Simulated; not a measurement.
# Rb2S5 (P2_12_12_1) as a reference phase

Aim: the relaxed structure and energy per atom of Rb2S5 (P2_12_12_1), a reference for formation energies.

Program: an electronic-structure code. Level of theory: plane-wave PAW DFT, PBEsol; relaxation of a reference phase for chemical potentials; PAW set soft_1. Results are calculated unless marked as measured.

## (1) The structure

The structure is orthorhombic, space group P2_12_12_1 (No. 19). Conventional cell: a = 6.597 Å, b = 6.816 Å, c = 18.666 Å, α = 90.00°, β = 90.00°, γ = 90.00°. Nearest to Rb lie 10 S at 3.36 to 4.09 Å. Nearest to Rb lie 12 S at 3.38 to 4.30 Å and 3 Rb at 4.09 to 4.16 Å. Nearest to S lie 1 S at 2.05 Å and 5 Rb at 3.36 to 3.57 Å. Nearest to S lie 2 S at 2.05 to 2.08 Å and 4 Rb at 3.47 to 3.69 Å. Nearest to S lie 1 S at 2.04 Å and 5 Rb at 3.38 to 3.76 Å. Nearest to S lie 2 S at 2.04 to 2.07 Å and 4 Rb at 3.41 to 4.25 Å. Farther neighbours and most contacts between anions are not listed.

## (2) Reference phase

Cell and atoms are relaxed together, until forces and stress fall under their thresholds.

pbesol/input.yaml reads:

```yaml
crystal:
  lattice:
    - [6.5973916, 0.0, 0.0]
    - [0.0, 6.8158705, 0.0]
    - [0.0, 0.0, 18.6663836]
  atoms:
    - { symbol: Rb, position: [0.41748414, 0.70993685, 0.32442375] }
    - { symbol: Rb, position: [0.91748414, 0.79006315, 0.67557625] }
    - { symbol: Rb, position: [0.58251586, 0.20993685, 0.17557625] }
    - { symbol: Rb, position: [0.08251586, 0.29006315, 0.82442375] }
    - { symbol: Rb, position: [0.87829332, 0.57391309, 0.00790404] }
    - { symbol: Rb, position: [0.37829332, 0.92608691, 0.99209596] }
    - { symbol: Rb, position: [0.12170668, 0.07391309, 0.49209596] }
    - { symbol: Rb, position: [0.62170668, 0.42608691, 0.50790404] }
    - { symbol: S, position: [0.54318423, 0.70643327, 0.14994328] }
    - { symbol: S, position: [0.04318423, 0.79356673, 0.85005672] }
    - { symbol: S, position: [0.45681577, 0.20643327, 0.35005672] }
    - { symbol: S, position: [0.95681577, 0.29356673, 0.64994328] }
    - { symbol: S, position: [0.24688967, 0.62257756, 0.13901305] }
    - { symbol: S, position: [0.74688967, 0.87742244, 0.86098695] }
    - { symbol: S, position: [0.75311033, 0.12257756, 0.36098695] }
    - { symbol: S, position: [0.25311033, 0.37742244, 0.63901305] }
    - { symbol: S, position: [0.59117733, 0.92317526, 0.54001783] }
    - { symbol: S, position: [0.09117733, 0.57682474, 0.45998217] }
    - { symbol: S, position: [0.40882267, 0.42317526, 0.95998217] }
    - { symbol: S, position: [0.90882267, 0.07682474, 0.04001783] }
    - { symbol: S, position: [0.43100013, 0.91203383, 0.63365447] }
    - { symbol: S, position: [0.93100013, 0.58796617, 0.36634553] }
    - { symbol: S, position: [0.56899987, 0.41203383, 0.86634553] }
    - { symbol: S, position: [0.06899987, 0.08796617, 0.13365447] }
    - { symbol: S, position: [0.44337662, 0.17583533, 0.68869768] }
    - { symbol: S, position: [0.94337662, 0.32416467, 0.31130232] }
    - { symbol: S, position: [0.55662338, 0.67583533, 0.81130232] }
    - { symbol: S, position: [0.05662338, 0.82416467, 0.18869768] }
basis:
  ecutwfc: 420
  xc_grid: 2
hamiltonian:
  xc: pbesol
  pseudopotentials: { kind: paw, paw: { folder: soft_1 }, xc_functional: pbe }
kpoints:
  mp_grid: { grid: [4, 4, 2] }
scf:
  occupations: { method: fermi_dirac, width: 0.01 }
  max_iter: 150
output:
  forces: true
  stress: true
relax:
  f_tol: 0.01
  max_steps: 60
  cell: {}
checkpoint:
  write: "../pbesol.run"
  compress: false
  write_wavefunctions: false
  write_every: 100000
```

Launch:

```
dft run input.yaml --threads 4 --pin off --max-ram 6594MiB --backend cpu --events-out ev --progress --plain --runs-dir out
```

Numbers of over 12 decimals in the logs are rounded to 6 here.

The log of the run:

```text
[... repeated set-up lines and file paths are left out, and long positions are rounded to six places ...]
Engine: dft, aarch64-unknown-linux-gnu
Pseudopotentials: kind: paw
Pseudopotential: Rb, paw, valence charge 9, recommended cutoff 420 eV (normal), soft_1/Rb.paw
Pseudopotential: S, paw, valence charge 6, recommended cutoff 420 eV (normal), soft_1/S.paw
Functional definition: PBEsol
  exchange = pbesol_x
  correlation = pbesol_c
Crystal: 28 atoms, lattice volume = 839.371 Å³
Basis set: ecut = 420 eV, 16355 PW (Γ), exchange–correlation on 90×96×250 points (8 copies of the dense FFT grid, shifted against one another)
Bands: 124, of which v1, the nominal top of the filled ones, is band 96 counted from 1 (95 counted from 0)
Symmetry: 4 space group operations
Space group: P212121 (ITA 19), of the structure as read, at distance tolerance 9.4e-5 Å
k-points: 18 of 32
Non-local potential: Rb, projectors of the file, l = 0: 3, l = 1: 2, l = 2: 2
Non-local potential: S, projectors of the file, l = 0: 2, l = 1: 2, l = 2: 1
PAW form: soft (Blöchl's): semilocal exchange-correlation on the pseudo side does not see the compensation charge
PAW frozen core: Rb, regenerated for the run's functional, and the local potential with it (the file was generated under x = pbe(κ = 0.804, μ = 0.219515), c = pbe(β = 0.066725))
PAW frozen core: S, regenerated for the run's functional, and the local potential with it (the file was generated under x = pbe(κ = 0.804, μ = 0.219515), c = pbe(β = 0.066725))
PAW one-centre angular grid: Rb, 110 points (default); XC on 64 Gauss nodes
PAW one-centre angular grid: S, 110 points (default); XC on 64 Gauss nodes
Initial density: superposition of atomic densities (chi_scale 0.1, normalization cell, long waves kept (reshape's long-wave potential 0.21 eV rms))
Initial wavefunctions: pseudopotential atomic-orbital guess
Functional: x = pbesol(κ = 0.804, μ = 0.123457), c = pbesol(β = 0.046)
SCF iter   1: F=—  HF=-43465.563943 eV  |F-HF|=—  |Δ(HF+E_count)|=         —  Δρ=4.21e-2  dr2=4.55e1  ethr=3.10e-3  ⟨swp⟩=8.4  Hψ=11238  notcnv=0  defer=119
preconditioner: auto → Resta (q_TF=auto, 2.134 Å⁻¹)  ε∞=3.3  [insulator: Δε(μ)=1.878 eV  Ē_g=11.165 eV  σ=0.010 eV  W_gap=1.00  n_scr=132 (ndim 8)  ℏωp=17.0 eV  f_vac=0.000  D(μ)=0.00/eV (n_scr^D=0)  ε∞_Penn≈3.3]
SCF iter   2: F=—  HF=-43453.655889 eV  |F-HF|=—  |Δ(HF+E_count)|=    1.19e1  Δρ=1.97e-2  dr2=5.82e0  ethr=3.10e-3  ⟨swp⟩=4.8  Hψ=5536  notcnv=0  defer=409
SCF iter   3: F=—  HF=-43451.540532 eV  |F-HF|=—  |Δ(HF+E_count)|=    2.12e0  Δρ=6.99e-3  dr2=9.38e-1  ethr=3.03e-3  ⟨swp⟩=4.1  Hψ=3833  notcnv=0  defer=412
SCF iter   4: F=—  HF=-43451.255824 eV  |F-HF|=—  |Δ(HF+E_count)|=   2.85e-1  Δρ=2.42e-3  dr2=8.56e-2  ethr=4.88e-4  ⟨swp⟩=4.1  Hψ=4022  notcnv=0  defer=412
SCF iter   5: F=—  HF=-43451.257030 eV  |F-HF|=—  |Δ(HF+E_count)|=   1.21e-3  Δρ=8.08e-4  dr2=1.01e-2  ethr=4.46e-5  ⟨swp⟩=3.1  Hψ=3138  notcnv=0  defer=412
SCF iter   6: F=—  HF=-43451.259926 eV  |F-HF|=—  |Δ(HF+E_count)|=   2.90e-3  Δρ=2.54e-4  dr2=9.11e-4  ethr=5.28e-6  ⟨swp⟩=3.2  Hψ=3341  notcnv=0  defer=412
SCF iter   7: F=—  HF=-43451.260749 eV  |F-HF|=—  |Δ(HF+E_count)|=   8.23e-4  Δρ=9.09e-5  dr2=1.13e-4  ethr=4.75e-7  ⟨swp⟩=2.0  Hψ=3413  notcnv=0  defer=412
SCF iter   8: F=—  HF=-43451.260855 eV  |F-HF|=—  |Δ(HF+E_count)|=   1.05e-4  Δρ=2.49e-5  dr2=8.43e-6  ethr=5.87e-8  ⟨swp⟩=2.0  Hψ=3180  notcnv=0  defer=412
SCF iter   9: F=—  HF=-43451.260392 eV  |F-HF|=—  |Δ(HF+E_count)|=   4.62e-4  Δρ=1.09e-5  dr2=1.88e-6  ethr=4.39e-9  ⟨swp⟩=2.0  Hψ=3698  notcnv=0  defer=412
SCF iter  10: F=—  HF=-43451.260393 eV  |F-HF|=—  |Δ(HF+E_count)|=   7.87e-7  Δρ=2.86e-6  dr2=1.10e-7  ethr=9.77e-10  ⟨swp⟩=2.0  Hψ=3300  notcnv=0  defer=412
SCF iter  11: F=-43451.260393 eV  HF=-43451.260393 eV  |F-HF|=6.82e-9  |Δ(HF+E_count)|=   1.14e-7  Δρ=8.55e-7  dr2=1.10e-8  ethr=5.21e-11  ⟨swp⟩=5.0  Hψ=8024  notcnv=0
SCF 1 converged in 11 iterations: F = -43451.260393 eV  dr2 = 1.10e-8
  greatest PAW one-centre occupation: 0.973 electrons in one spin orbital (limit 2), on the Rb atom at site 7 (counted from 0), in its partial waves of l = 0
relax step   1: F+E_penalty+E_count = -43451.26039314 eV  Δ(F+E_penalty+E_count) = +0.000e0 eV  max|allowed force component| = 1.521e-1 eV/Å  Δτ_max = 0.0000 Å  P = -0.247 GPa  Ω = 839.371 Å³  (11 SCF iters, dr2 threshold 1.00e-7 eV, accepted)
[... the SCF cycles and remarks between the steps are left out from here to the last step ...]
relax step   2: F+E_penalty+E_count = -43451.32312337 eV  Δ(F+E_penalty+E_count) = -6.273e-2 eV  max|allowed force component| = 5.181e-2 eV/Å  Δτ_max = 0.0330 Å  P = -0.189 GPa  Ω = 820.148 Å³  energy of the carried Pulay correction = +1.881e-3 eV  (7 SCF iters, dr2 threshold 1.45e-6 eV, accepted)
relax step   3: F+E_penalty+E_count = -43451.34241872 eV  Δ(F+E_penalty+E_count) = -1.930e-2 eV  max|allowed force component| = 2.430e-2 eV/Å  Δτ_max = 0.0234 Å  P = +0.034 GPa  Ω = 801.276 Å³  energy of the carried Pulay correction = +3.770e-3 eV  (7 SCF iters, dr2 threshold 1.68e-7 eV, accepted)
relax step   4: F+E_penalty+E_count = -43451.34378597 eV  Δ(F+E_penalty+E_count) = -1.367e-3 eV  max|allowed force component| = 1.392e-2 eV/Å  Δτ_max = 0.0128 Å  P = +0.008 GPa  Ω = 801.360 Å³  energy of the carried Pulay correction = +3.761e-3 eV  (7 SCF iters, dr2 threshold 3.69e-8 eV, accepted)
relax step   5: F+E_penalty+E_count = -43451.34478783 eV  Δ(F+E_penalty+E_count) = -1.002e-3 eV  max|allowed force component| = 1.001e-2 eV/Å  Δτ_max = 0.0140 Å  P = -0.013 GPa  Ω = 801.518 Å³  energy of the carried Pulay correction = +3.746e-3 eV  (7 SCF iters, dr2 threshold 1.21e-8 eV, accepted)
relax step   6: F+E_penalty+E_count = -43451.34543416 eV  Δ(F+E_penalty+E_count) = -6.463e-4 eV  max|allowed force component| = 8.000e-3 eV/Å  Δτ_max = 0.0180 Å  P = -0.008 GPa  Ω = 800.746 Å³  energy of the carried Pulay correction = +3.824e-3 eV  (8 SCF iters, dr2 threshold 6.27e-9 eV, accepted)
Initial wavefunctions: pseudopotential atomic-orbital guess (no wavefunctions were taken with the density)
iter 1 solved again at ethr=1.81e-6 eV; its pass at ethr=3.10e-3 eV (dr2=3.47e-3 eV) is discarded
SCF iter   1: F=—  HF=-43451.342576 eV  |F-HF|=—  |Δ(HF+E_count)|=         —  Δρ=3.07e-5  dr2=1.02e-6  ethr=1.81e-6  ⟨swp⟩=8.5  Hψ=19364  notcnv=0
eigensolver tolerance schedule: the retry pair's looser diagonalisation over-reported the residual by 3413.79 of it (diagonalisation noise at an unbounded share of the residual, at the tolerance the schedule requests for it); [...]
SCF iter   2: F=—  HF=-43451.342111 eV  |F-HF|=—  |Δ(HF+E_count)|=   4.65e-4  Δρ=1.65e-5  dr2=2.60e-7  ethr=5.29e-10  ⟨swp⟩=3.8  Hψ=5468  notcnv=0
SCF iter   3: F=—  HF=-43451.342112 eV  |F-HF|=—  |Δ(HF+E_count)|=   1.14e-6  Δρ=5.75e-6  dr2=3.09e-8  ethr=1.36e-10  ⟨swp⟩=2.0  Hψ=3367  notcnv=0
SCF iter   4: F=—  HF=-43451.342113 eV  |F-HF|=—  |Δ(HF+E_count)|=   1.66e-7  Δρ=5.28e-7  dr2=2.68e-9  ethr=1.61e-11  ⟨swp⟩=2.0  Hψ=3816  notcnv=0
SCF iter   5: F=—  HF=-43451.342113 eV  |F-HF|=—  |Δ(HF+E_count)|=  5.60e-10  Δρ=2.59e-7  dr2=5.26e-10  ethr=1.40e-12  ⟨swp⟩=2.2  Hψ=2801  notcnv=0
SCF iter   6: F=-43451.342113 eV  HF=-43451.342113 eV  |F-HF|=7.28e-12  |Δ(HF+E_count)|=  8.00e-11  Δρ=9.58e-8  dr2=5.53e-11  ethr=1.00e-12  ⟨swp⟩=5.0  Hψ=7767  notcnv=0
SCF 7 converged in 6 iterations: F = -43451.342113 eV  dr2 = 5.53e-11
relax step   7: F+E_penalty+E_count = -43451.34211265 eV  Δ(F+E_penalty+E_count) = +3.322e-3 eV  max|allowed force component| = 7.667e-3 eV/Å  Δτ_max = 0.0000 Å  P = -0.011 GPa  Ω = 800.746 Å³  stress off target by 1.85e-2 GPa  SCF on the basis re-selected at this cell (its energy is not comparable with the rows above)  (6 SCF iters)
basis re-selected at this cell: Δ(F+E_penalty+E_count) = +3.322e-3 eV, ΔP = -0.003 GPa vs the last step (what re-selecting the basis moved, of the pressure what is left beyond the Pulay correction that the steps carried, after the strain that the cell walked [...]
SCF converged after 6 iterations
Free energy (F): -43451.342113 eV
Harris-Foulkes:  -43451.342113 eV  (|F-HF|=7.28e-12)
Internal energy: -43451.342113 eV  (E = F + TS)
E sigma→0 (E₀):  -43451.342113 eV
Fermi energy:    4.951980 eV
--- Per-component energies (eV) ---
  E_band       = -876.529663
  E_kinetic    = 3557.372796
  E_local      = -7571.247716  (includes V_loc(G=0)·N_el)
  E_nonlocal   = 2209.085736
  E_hartree    = 2064.468329
  E_xc         = -2738.421056
  E_vxc        = -2674.767751  (∫ρ·V_xc dr)
  E_paw        = -32433.444100  (= ΣΔE_a)
  E_vpaw       = -525.909392  (= ΣTr[D̂ρ^β])
  E_aug_tail   = -0.000151  (compensation charges beyond the density's cutoff)
  E_ewald      = -8541.384308
  E_core_change = 2.228358  (= ΣΔE_core)
  E_smearing   = -0.000000  (= −TS)
  E_closure    = 0.000000  (closes the sum)
  Σ components = -43451.342113   (vs F -43451.342113, Δ=0.00e0)
--- Forces (eV/Å), atoms counted from 1 ---
  atom   1  Rb     0.00003068    -0.00069908    -0.00002821
  atom   2  Rb     0.00003068     0.00069908     0.00002821
  atom   3  Rb    -0.00003068    -0.00069908     0.00002821
  atom   4  Rb    -0.00003068     0.00069908    -0.00002821
  atom   5  Rb    -0.00035785     0.00145057     0.00074407
  atom   6  Rb    -0.00035785    -0.00145057    -0.00074407
  atom   7  Rb     0.00035785     0.00145057    -0.00074407
  atom   8  Rb     0.00035785    -0.00145057     0.00074407
  atom   9  S     -0.00101550     0.00021339     0.00223227
  atom  10  S     -0.00101550    -0.00021339    -0.00223227
  atom  11  S      0.00101550     0.00021339    -0.00223227
  atom  12  S      0.00101550    -0.00021339     0.00223227
  atom  13  S      0.00038372     0.00436483     0.00091842
  atom  14  S      0.00038372    -0.00436483    -0.00091842
  atom  15  S     -0.00038372     0.00436483    -0.00091842
  atom  16  S     -0.00038372    -0.00436483     0.00091842
  atom  17  S     -0.00403141     0.00270225    -0.00445878
  atom  18  S     -0.00403141    -0.00270225     0.00445878
  atom  19  S      0.00403141     0.00270225     0.00445878
  atom  20  S      0.00403141    -0.00270225    -0.00445878
  atom  21  S      0.00343581     0.00114708     0.00744376
  atom  22  S      0.00343581    -0.00114708    -0.00744376
  atom  23  S     -0.00343581     0.00114708    -0.00744376
  atom  24  S     -0.00343581    -0.00114708     0.00744376
  atom  25  S      0.00062140    -0.00156986    -0.00766720
  atom  26  S      0.00062140     0.00156986     0.00766720
  atom  27  S     -0.00062140    -0.00156986     0.00766720
  atom  28  S     -0.00062140     0.00156986    -0.00766720
  max |Σ_I F_I| component: 1.73e-18 eV/Å
--- Stress (GPa, compression-positive) ---
        0.000644       0.000000       0.000000
        0.000000      -0.018543       0.000000
        0.000000       0.000000      -0.015692
  P = ⅓ Tr σ = -0.0112 GPa (-0.112 kbar)
--- Relaxed structure (6 steps of the walk, 6 accepted, 1 SCFs on fresh bases) ---
  F+E_penalty+E_count = -43451.34211265 eV   max|allowed force component| = 7.667e-3 eV/Å   (the final SCF, on the basis selected at the relaxed cell)
  cell:  # Å, volume = 800.7460 Å³
    - [6.470661, 0.0, 0.0]
    - [0.0, 6.751106, 0.0]
    - [0.0, 0.0, 18.330369]
  atoms:
    - { symbol: Rb, position: [0.417226, 0.716232, 0.324694] }
    - { symbol: Rb, position: [0.917226, 0.783768, 0.675306] }
    - { symbol: Rb, position: [0.582774, 0.216232, 0.175306] }
    - { symbol: Rb, position: [0.082774, 0.283768, 0.824694] }
    - { symbol: Rb, position: [0.879488, 0.573950, 0.007312] }
    - { symbol: Rb, position: [0.379488, 0.926050, 0.992688] }
    - { symbol: Rb, position: [0.120512, 0.073950, 0.492688] }
    - { symbol: Rb, position: [0.620512, 0.426050, 0.507312] }
    - { symbol: S, position: [0.553141, 0.711669, 0.150589] }
    - { symbol: S, position: [0.053141, 0.788331, 0.849411] }
    - { symbol: S, position: [0.446859, 0.211669, 0.349411] }
    - { symbol: S, position: [0.946859, 0.288331, 0.650589] }
    - { symbol: S, position: [0.251286, 0.622239, 0.138433] }
    - { symbol: S, position: [0.751286, 0.877761, 0.861567] }
    - { symbol: S, position: [0.748714, 0.122239, 0.361567] }
    - { symbol: S, position: [0.248714, 0.377761, 0.638433] }
    - { symbol: S, position: [0.594750, 0.921728, 0.537515] }
    - { symbol: S, position: [0.094750, 0.578272, 0.462485] }
    - { symbol: S, position: [0.405250, 0.421728, 0.962485] }
    - { symbol: S, position: [0.905250, 0.078272, 0.037515] }
    - { symbol: S, position: [0.432945, 0.909232, 0.633491] }
    - { symbol: S, position: [0.932945, 0.590768, 0.366509] }
    - { symbol: S, position: [0.567055, 0.409232, 0.866509] }
    - { symbol: S, position: [0.067055, 0.090768, 0.133491] }
    - { symbol: S, position: [0.447432, 0.176954, 0.689645] }
    - { symbol: S, position: [0.947432, 0.323046, 0.310355] }
    - { symbol: S, position: [0.552568, 0.676954, 0.810355] }
    - { symbol: S, position: [0.052568, 0.823046, 0.189645] }
```

Wall time 5.2 min (4 threads of Arm Neoverse V1, shared host); peak memory 2.7 GiB.

Relaxation path:

```csv
step,energy less that of the first step (eV),largest force component (eV/Å),pressure (GPa),volume (Å³)
1,0.0000,0.1521,-0.25,839.37
2,-0.0627,0.0518,-0.19,820.15
3,-0.0820,0.0243,0.03,801.28
4,-0.0834,0.0139,0.01,801.36
5,-0.0844,0.0100,-0.01,801.52
6,-0.0850,0.0080,-0.01,800.75
7*,-0.0817,0.0077,-0.01,800.75
```

Relaxation steps marked * repeat the geometry before them on a plane-wave basis chosen anew for their cell, so energy and pressure can jump there.

The run keeps the 4 symmetry operations that it works with, so distortions that break them were not tested.

| conventional cell, symmetrised | before | after | change |
| --- | --- | --- | --- |
| a (Å) | 6.597 | 6.471 | -1.9 % |
| b (Å) | 6.816 | 6.751 | -1.0 % |
| c (Å) | 18.666 | 18.330 | -1.8 % |
| volume (Å³/atom) | 29.98 | 28.60 | -4.6 % |

The atoms that moved most (Å, as changes of fractional coordinates times the final cell):

```csv
atom,dx,dy,dz,length
S12,-0.064,-0.035,0.012,0.074
S10,0.064,-0.035,-0.012,0.074
S11,-0.064,0.035,-0.012,0.074
S9,0.064,0.035,0.012,0.074
S18,0.023,0.010,0.046,0.052
S20,-0.023,0.010,-0.046,0.052
S19,-0.023,-0.010,0.046,0.052
S17,0.023,-0.010,-0.046,0.052
```

Final coordinates:

```
Rb S
1.0
     6.47066    0.00000    0.00000
     0.00000    6.75111    0.00000
     0.00000    0.00000   18.33037
Rb S
8 20
Cartesian
  2.6997 4.8354 5.9518
  5.9351 5.2913 12.3786
  3.7709 1.4598 3.2134
  0.5356 1.9157 15.1170
  5.6909 3.8748 0.1340
  2.4555 6.2519 18.1963
  0.7798 0.4992 9.0312
  4.0151 2.8763 9.2992
  3.5792 4.8046 2.7604
  0.3439 5.3221 15.5700
  2.8915 1.4290 6.4048
  6.1268 1.9466 11.9255
  1.6260 4.2008 2.5375
  4.8613 5.9259 15.7929
  4.8447 0.8252 6.6277
  1.6093 2.5503 11.7027
  3.8484 6.2227 9.8529
  0.6131 3.9040 8.4775
  2.6222 2.8471 17.6427
  5.8576 0.5284 0.6877
  2.8014 6.1383 11.6121
  6.0368 3.9883 6.7182
  3.6692 2.7628 15.8834
  0.4339 0.6128 2.4469
  2.8952 1.1946 12.6415
  6.1305 2.1809 5.6889
  3.5755 4.5702 14.8541
  0.3401 5.5565 3.4763
```

Numbers from this step:

* energy per atom on the program's zero: -1551.8336 eV

The relaxation ends with a largest force component of 0.0077 eV/Å and a pressure of -0.01 GPa.

## (3) Summary of results

```json
{
  "formation energy from Rb (bcc) and S (Pnnm)": "-0.633 eV/atom",
  "volume per atom, start and end": "29.98 and 28.60 Å³",
  "cell vectors at the end, lengths": "6.471, 6.751, 18.330 Å"
}
```

The cell shrank by 4.6 % in volume. From the first step to the last the energy fell by 0.082 eV, across changes of basis, and the largest move was 0.07 Å (S12 and 3 other atoms alike). The energy per atom is on the program's own zero and has a meaning only in differences between runs alike.

[Logs are printed without paths, hosts, clocks, repeated set-up lines and the standing remarks that a program may print on its own settings, such as how far it seeks lower states.]

[Elemental Th, Pa, Ac and Ra were run at their measured lattice, without relaxation.]

[Hosts, paths, dates, database ids (printed as entryN), source tags and the programs' standing remarks are cut or masked in the printed files.]
